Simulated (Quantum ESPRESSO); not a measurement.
## E(M) of CoTe

Aim: the energy of CoTe as a function of the total spin moment of its primitive cell.

Method: PBEsol with U = 3.5 eV on Co d (ortho-atomic projectors); plane waves with GBRV 1.5 PBEsol potentials, no spin-orbit coupling, in Quantum ESPRESSO 7.5.

The database entry behind the starting cell differs from later determinations by our own check (0.1 to 0.3 % short, probably kX units), so it need not match the best structure at ambient conditions.

### Step 1. Set-up

It takes space group P6_3/mmc (No. 194, hexagonal). The conventional cell has a = 3.886 Å, b = 3.886 Å, c = 5.360 Å, α = 90.00°, β = 90.00°, γ = 120.00°. Nearest to Co lie 6 Te at 2.61 Å and 2 Co at 2.68 Å. Nearest to Te lie 6 Co at 2.61 Å. Farther neighbours and most contacts between anions are not listed.

The cell comes from the Crystallography Open Database.

### Step 2. No moment imposed

Input file pw.in:

```
&CONTROL
  calculation = 'scf'
  prefix = 'pwscf'
  outdir = './tmp'
  pseudo_dir = './pseudo'
  disk_io = 'nowf'
  tprnfor = .true.
  tstress = .true.
/
&SYSTEM
  ibrav = 0
  nat = 4
  ntyp = 2
  ecutwfc = 40
  ecutrho = 280
  nbnd = 35
  occupations = 'smearing'
  smearing = 'fd'
  degauss = 0.00734986
  nspin = 2
  starting_magnetization(1) = 0.1765
  starting_magnetization(2) = 0
/
&ELECTRONS
  conv_thr = 8d-09
  electron_maxstep = 150
  mixing_beta = 0.3
/
ATOMIC_SPECIES
Co     58.9332 co_pbesol_v1.2.uspp.F.UPF
Te    127.6000 te_pbesol_v1.uspp.F.UPF
CELL_PARAMETERS angstrom
   3.8860000000    0.0000000000    0.0000000000
  -1.9430000000    3.3653747191    0.0000000000
   0.0000000000    0.0000000000    5.3600000000
ATOMIC_POSITIONS crystal
Co      0.0000000000    0.0000000000    0.0000000000
Co      0.0000000000    0.0000000000    0.5000000000
Te      0.3333333333    0.6666666667    0.2500000000
Te      0.6666666667    0.3333333333    0.7500000000
K_POINTS automatic
6 6 6 0 0 0
HUBBARD {ortho-atomic}
U Co-3d 3.5000
```

Command:

```
OMP_NUM_THREADS=1 mpirun -n 2 pw.x -nk 2 -in pw.in > pw.out
```

Output:

```text
Program PWSCF v.7.5 starts

     Message from routine setup:
     using ibrav=0 with symmetry is DISCOURAGED, use correct ibrav instead

     K-points division:     npool     =       2
     Subspace diagonalization in iterative solution of the eigenvalue problem:

     G-vector sticks info
     --------------------
     sticks:   dense  smooth     PW     G-vecs:    dense   smooth      PW
     Sum        1039     595    187                37511    16151    2693

     Using Slab Decomposition

     bravais-lattice index     =            0
     lattice parameter (alat)  =       7.3435  a.u.
     unit-cell volume          =     473.0397 (a.u.)^3
     number of atoms/cell      =            4
     number of atomic types    =            2
     number of electrons       =        46.00
     number of Kohn-Sham states=           35
     kinetic-energy cutoff     =      40.0000  Ry
     charge density cutoff     =     280.0000  Ry
     scf convergence threshold =      8.0E-09
     mixing beta               =       0.3000
     number of iterations used =            8  plain     mixing
     Exchange-correlation= SLA  PW   PSX  PSC
                           (   1   4  10   8   0   0   0)
     Hubbard projectors: ortho-atomic
     Hubbard parameters of DFT+U (Dudarev formulation) in eV:
     U(Co-3d) =  3.5000

     Internal variables: lda_plus_u =T, lda_plus_u_kind = 0

     Internal variables: orbital_resolved =F, hub_pot_fix =F, apply_U = F

     celldm(1)=   7.343476  celldm(2)=   0.000000  celldm(3)=   0.000000
     celldm(4)=   0.000000  celldm(5)=   0.000000  celldm(6)=   0.000000

     crystal axes: (cart. coord. in units of alat)
               a(1) = (   1.000000   0.000000   0.000000 )
               a(2) = (  -0.500000   0.866025   0.000000 )
               a(3) = (   0.000000   0.000000   1.379310 )

     reciprocal axes: (cart. coord. in units 2 pi/alat)
               b(1) = (  1.000000  0.577350 -0.000000 )
               b(2) = (  0.000000  1.154701  0.000000 )
               b(3) = (  0.000000 -0.000000  0.725000 )

     PseudoPot. # 1 for Co read from file:
     co_pbesol_v1.2.uspp.F.UPF
     Pseudo is Ultrasoft + core correction, Zval = 17.0
     Generated by new atomic code, or converted to UPF format
     Using radial grid of  863 points,  6 beta functions with:
                l(1) =   0
                l(2) =   0
                l(3) =   1
                l(4) =   1
                l(5) =   2
                l(6) =   2
     Q(r) pseudized with  8 coefficients,  rinner =    1.200   1.200   1.200
                                                       1.200   1.200

     PseudoPot. # 2 for Te read from file:
     te_pbesol_v1.uspp.F.UPF
     Pseudo is Ultrasoft + core correction, Zval =  6.0
     Generated by new atomic code, or converted to UPF format
     Using radial grid of  891 points,  5 beta functions with:
                l(1) =   0
                l(2) =   0
                l(3) =   1
                l(4) =   1
                l(5) =   2
     Q(r) pseudized with  6 coefficients,  rinner =    1.800   1.800   1.800
                                                       1.800   1.800

     atomic species   valence    mass     pseudopotential
     Co               17.00    58.93320     Co( 1.00)
     Te                6.00   127.60000     Te( 1.00)

     Starting magnetic structure
     atomic species   magnetization
     Co              0.176
     Te              0.000

     24 Sym. Ops., with inversion, found (12 have fractional translation)

   Cartesian axes

     site n.     atom                  positions (alat units)
         1        Co     tau(   1) = (   0.0000000   0.0000000   0.0000000  )
         2        Co     tau(   2) = (   0.0000000   0.0000000   0.6896552  )
         3        Te     tau(   3) = (  -0.0000000   0.5773503   0.3448276  )
         4        Te     tau(   4) = (   0.5000000   0.2886751   1.0344828  )

     number of k points=    28  Fermi-Dirac smearing, width (Ry)=  0.0073
                       cart. coord. in units 2pi/alat
        k(    1) = (   0.0000000   0.0000000   0.0000000), wk =   0.0046296
        k(    2) = (   0.0000000   0.0000000   0.1208333), wk =   0.0092593
        k(    3) = (   0.0000000   0.0000000   0.2416667), wk =   0.0092593
        k(    4) = (   0.0000000   0.0000000  -0.3625000), wk =   0.0046296
        k(    5) = (   0.0000000   0.1924501   0.0000000), wk =   0.0277778
        [... 23 further k-points ...]

     Dense  grid:    37511 G-vectors     FFT dimensions: (  40,  40,  54)

     Smooth grid:    16151 G-vectors     FFT dimensions: (  30,  30,  48)

     Check: negative core charge=   -0.000012
     Generating pointlists ...
     new r_m :   0.2774 (alat units)  2.0371 (a.u.) for type    1
     new r_m :   0.2774 (alat units)  2.0371 (a.u.) for type    2

     Initial potential from superposition of free atoms

     starting charge      43.9996, renormalised to      46.0000

     STARTING HUBBARD OCCUPATIONS:

     =================== HUBBARD OCCUPATIONS ===================
     ------------------------ ATOM    1 ------------------------
     Tr[ns(  1)] (up, down, total) =   5.00000  2.00000  7.00000
     Atomic magnetic moment for atom   1 =   3.00000
     [... lines left out ...]
     ------------------------ ATOM    2 ------------------------
     Tr[ns(  2)] (up, down, total) =   5.00000  2.00000  7.00000
     Atomic magnetic moment for atom   2 =   3.00000
     [... lines left out ...]
     Number of occupied Hubbard levels =   14.0000

     Atomic wfc used for Hubbard projectors are orthogonalized

     Starting wfcs are   34 randomized atomic wfcs +    1 random wfcs

     Self-consistent Calculation

     iteration #  1     ecut=    40.00 Ry     beta= 0.30
     Davidson diagonalization with overlap
     ethr =  1.00E-02,  avg # of iterations =  5.5

     =================== HUBBARD OCCUPATIONS ===================
     ------------------------ ATOM    1 ------------------------
     Tr[ns(  1)] (up, down, total) =   4.05107  0.89890  4.94998
     Atomic magnetic moment for atom   1 =   3.15217
     [... lines left out ...]
     ------------------------ ATOM    2 ------------------------
     Tr[ns(  2)] (up, down, total) =   4.05107  0.89890  4.94998
     Atomic magnetic moment for atom   2 =   3.15217
     [... lines left out ...]
     Number of occupied Hubbard levels =    9.9000

     total energy              =    -642.83846073 Ry
     estimated scf accuracy    <      18.50221326 Ry

     total magnetization       =     6.18 Bohr mag/cell
     absolute magnetization    =     6.46 Bohr mag/cell

     iteration #  2     ecut=    40.00 Ry     beta= 0.30
     Davidson diagonalization with overlap
     ethr =  1.00E-02,  avg # of iterations =  3.1

     total energy              =    -647.33130226 Ry
     estimated scf accuracy    <      19.86858085 Ry

     total magnetization       =     0.45 Bohr mag/cell
     absolute magnetization    =     0.50 Bohr mag/cell

     iteration #  3     ecut=    40.00 Ry     beta= 0.30
     Davidson diagonalization with overlap
     ethr =  1.00E-02,  avg # of iterations =  2.0

     total energy              =    -648.96114183 Ry
     estimated scf accuracy    <       0.35295740 Ry

     total magnetization       =     3.53 Bohr mag/cell
     absolute magnetization    =     3.81 Bohr mag/cell

     [... further iterations left out ...]

     iteration # 16     ecut=    40.00 Ry     beta= 0.30
     Davidson diagonalization with overlap
     ethr =  3.61E-09,  avg # of iterations =  1.0

     total energy              =    -649.12311629 Ry
     estimated scf accuracy    <       0.00000059 Ry

     total magnetization       =     2.39 Bohr mag/cell
     absolute magnetization    =     3.32 Bohr mag/cell

     iteration # 17     ecut=    40.00 Ry     beta= 0.30
     Davidson diagonalization with overlap
     ethr =  1.28E-09,  avg # of iterations =  2.4

     total energy              =    -649.12311797 Ry
     estimated scf accuracy    <       0.00000040 Ry

     total magnetization       =     2.38 Bohr mag/cell
     absolute magnetization    =     3.31 Bohr mag/cell

     iteration # 18     ecut=    40.00 Ry     beta= 0.30
     Davidson diagonalization with overlap
     ethr =  8.74E-10,  avg # of iterations =  1.5

     total energy              =    -649.12311812 Ry
     estimated scf accuracy    <          8.0E-09 Ry

     total magnetization       =     2.38 Bohr mag/cell
     absolute magnetization    =     3.31 Bohr mag/cell

     iteration # 19     ecut=    40.00 Ry     beta= 0.30
     Davidson diagonalization with overlap
     ethr =  1.74E-11,  avg # of iterations =  2.1

     Magnetic moment per site  (integrated on atomic sphere of radius R)
     atom   1 (R=0.277)  charge= 15.9194  magn=  1.4143
     atom   2 (R=0.277)  charge= 15.9194  magn=  1.4143
     atom   3 (R=0.277)  charge=  2.9535  magn= -0.1231
     atom   4 (R=0.277)  charge=  2.9535  magn= -0.1231

     End of self-consistent calculation

     =================== HUBBARD OCCUPATIONS ===================
     ------------------------ ATOM    1 ------------------------
     Tr[ns(  1)] (up, down, total) =   4.66109  3.23087  7.89196
     Atomic magnetic moment for atom   1 =   1.43022
     [... lines left out ...]
     ------------------------ ATOM    2 ------------------------
     Tr[ns(  2)] (up, down, total) =   4.66109  3.23087  7.89196
     Atomic magnetic moment for atom   2 =   1.43022
     [... lines left out ...]
     Number of occupied Hubbard levels =   15.7839

     [... lines left out ...]
     the Fermi energy is    12.7145 ev

!    total energy              =    -649.12311812 Ry
     estimated scf accuracy    <          2.3E-09 Ry
     smearing contrib. (-TS)   =      -0.00387022 Ry
     internal energy E=F+TS    =    -649.11924790 Ry

     The total energy is F=E-TS. E is the sum of the following terms:
     one-electron contribution =    -478.98534315 Ry
     hartree contribution      =     263.58695122 Ry
     xc contribution           =     -93.98819303 Ry
     ewald contribution        =    -339.94943233 Ry
     Hubbard energy            =       0.21676939 Ry

     total magnetization       =     2.38 Bohr mag/cell
     absolute magnetization    =     3.31 Bohr mag/cell

     convergence has been achieved in  19 iterations

     Forces acting on atoms (cartesian axes, Ry/au):

     atom    1 type  1   force =     0.00000000    0.00000000   -0.00000000
     atom    2 type  1   force =     0.00000000    0.00000000   -0.00000000
     atom    3 type  2   force =     0.00000000    0.00000000   -0.00000000
     atom    4 type  2   force =    -0.00000000   -0.00000000    0.00000000

     Total force =     0.000000     Total SCF correction =     0.000000

     Computing stress (Cartesian axis) and pressure

          total   stress  (Ry/bohr**3)                   (kbar)     P=       81.62
   0.00068181   0.00000000   0.00000000          100.30        0.00        0.00
   0.00000000   0.00068181   0.00000000            0.00      100.30        0.00
   0.00000000   0.00000000   0.00030098            0.00        0.00       44.28

=------------------------------------------------------------------------------=
   JOB DONE.
=------------------------------------------------------------------------------=
```

Wall time 64 s (2 MPI ranks of Arm Neoverse V2, shared host); peak memory 0.3 GiB.

Spin moment in the atom's sphere by atom:

| atom | spin moment in the atom's sphere (μB) |
| --- | --- |
| Co1 | 1.41 |
| Co2 | 1.41 |
| Te3 | -0.12 |
| Te4 | -0.12 |

Numbers from this step:

| Item | Value |
| --- | --- |
| smearing term TS | 0.05266 eV |
| pressure | 8.162 GPa |
| magnetization | 2.382 μB |
| absolute magnetization | 3.315 μB |
| final state | ferromagnetic |

### Step 3. Moment fixed at 0 μB

The two spin channels are filled to separate Fermi energies, so that the total moment meets the target. Half of the up one less the down one is the slope dE/dM.

Edit pw.in of step 2 so:

```diff
@@ -15,3 +15,3 @@
   ecutrho = 280
-  nbnd = 35
+  nbnd = 34
   occupations = 'smearing'
@@ -20,4 +20,5 @@
   nspin = 2
-  starting_magnetization(1) = 0.1765
+  starting_magnetization(1) = 0.0088
   starting_magnetization(2) = 0
+  tot_magnetization = 0
 /
```

Output:

```text
     [... lines left out ...]
Program PWSCF v.7.5 starts
     [... lines left out ...]
     number of atoms/cell      =            4
     [... lines left out ...]
     number of electrons       =        46.00 (up:  23.00, down:  23.00)
     number of Kohn-Sham states=           34
     kinetic-energy cutoff     =      40.0000  Ry
     charge density cutoff     =     280.0000  Ry
     scf convergence threshold =      8.0E-09
     [... lines left out ...]
     24 Sym. Ops., with inversion, found (12 have fractional translation)
     [... lines left out ...]
     number of k points=    28  Fermi-Dirac smearing, width (Ry)=  0.0073
     [... lines left out ...]
     iteration # 24     ecut=    40.00 Ry     beta= 0.30
     [... lines left out ...]
     Magnetic moment per site  (integrated on atomic sphere of radius R)
     atom   1 (R=0.277)  charge= 15.9816  magn= -0.0000
     atom   2 (R=0.277)  charge= 15.9816  magn= -0.0000
     atom   3 (R=0.277)  charge=  2.9069  magn=  0.0000
     atom   4 (R=0.277)  charge=  2.9069  magn=  0.0000
     [... lines left out ...]
     Tr[ns(  1)] (up, down, total) =   4.02659  4.02659  8.05318
     [... lines left out ...]
     Tr[ns(  2)] (up, down, total) =   4.02659  4.02659  8.05318
     [... lines left out ...]
     the spin up/dw Fermi energies are    12.7282   12.7282 ev
!    total energy              =    -649.06230052 Ry
     estimated scf accuracy    <          2.1E-09 Ry
     smearing contrib. (-TS)   =      -0.00631998 Ry
     [... lines left out ...]
     total magnetization       =    -0.00 Bohr mag/cell
     absolute magnetization    =     0.00 Bohr mag/cell
     convergence has been achieved in  24 iterations
     [... lines left out ...]
     Total force =     0.000000     Total SCF correction =     0.000000
     [... lines left out ...]
          total   stress  (Ry/bohr**3)                   (kbar)     P=      -34.14
     [... lines left out ...]
```

Elapsed: 75 s, on 2 MPI ranks; peak memory 0.39 GiB; 2.5 min of CPU time.

Read from the output:

| Item | Value |
| --- | --- |
| magnetization | 0 μB |
| absolute magnetization | 0 μB |
| half the difference of the two Fermi energies | 0 meV |
| largest moment | 0 μB |

(Continued in part 2 of 2.)

[Logs and program files are shortened in this print: banners, set-up blocks, solver, clock and traceback lines can be left out without a mark of their own.]

[Logs are printed without paths, hosts, clocks, repeated set-up lines and the standing remarks that a program may print on its own settings, such as how far it seeks lower states.]

[Hosts, paths, dates, database ids (printed as entryN), source tags and the programs' standing remarks are cut or masked in the printed files.]

[Where a cell is said to come from a database of computed structures, the database is the Materials Project.]
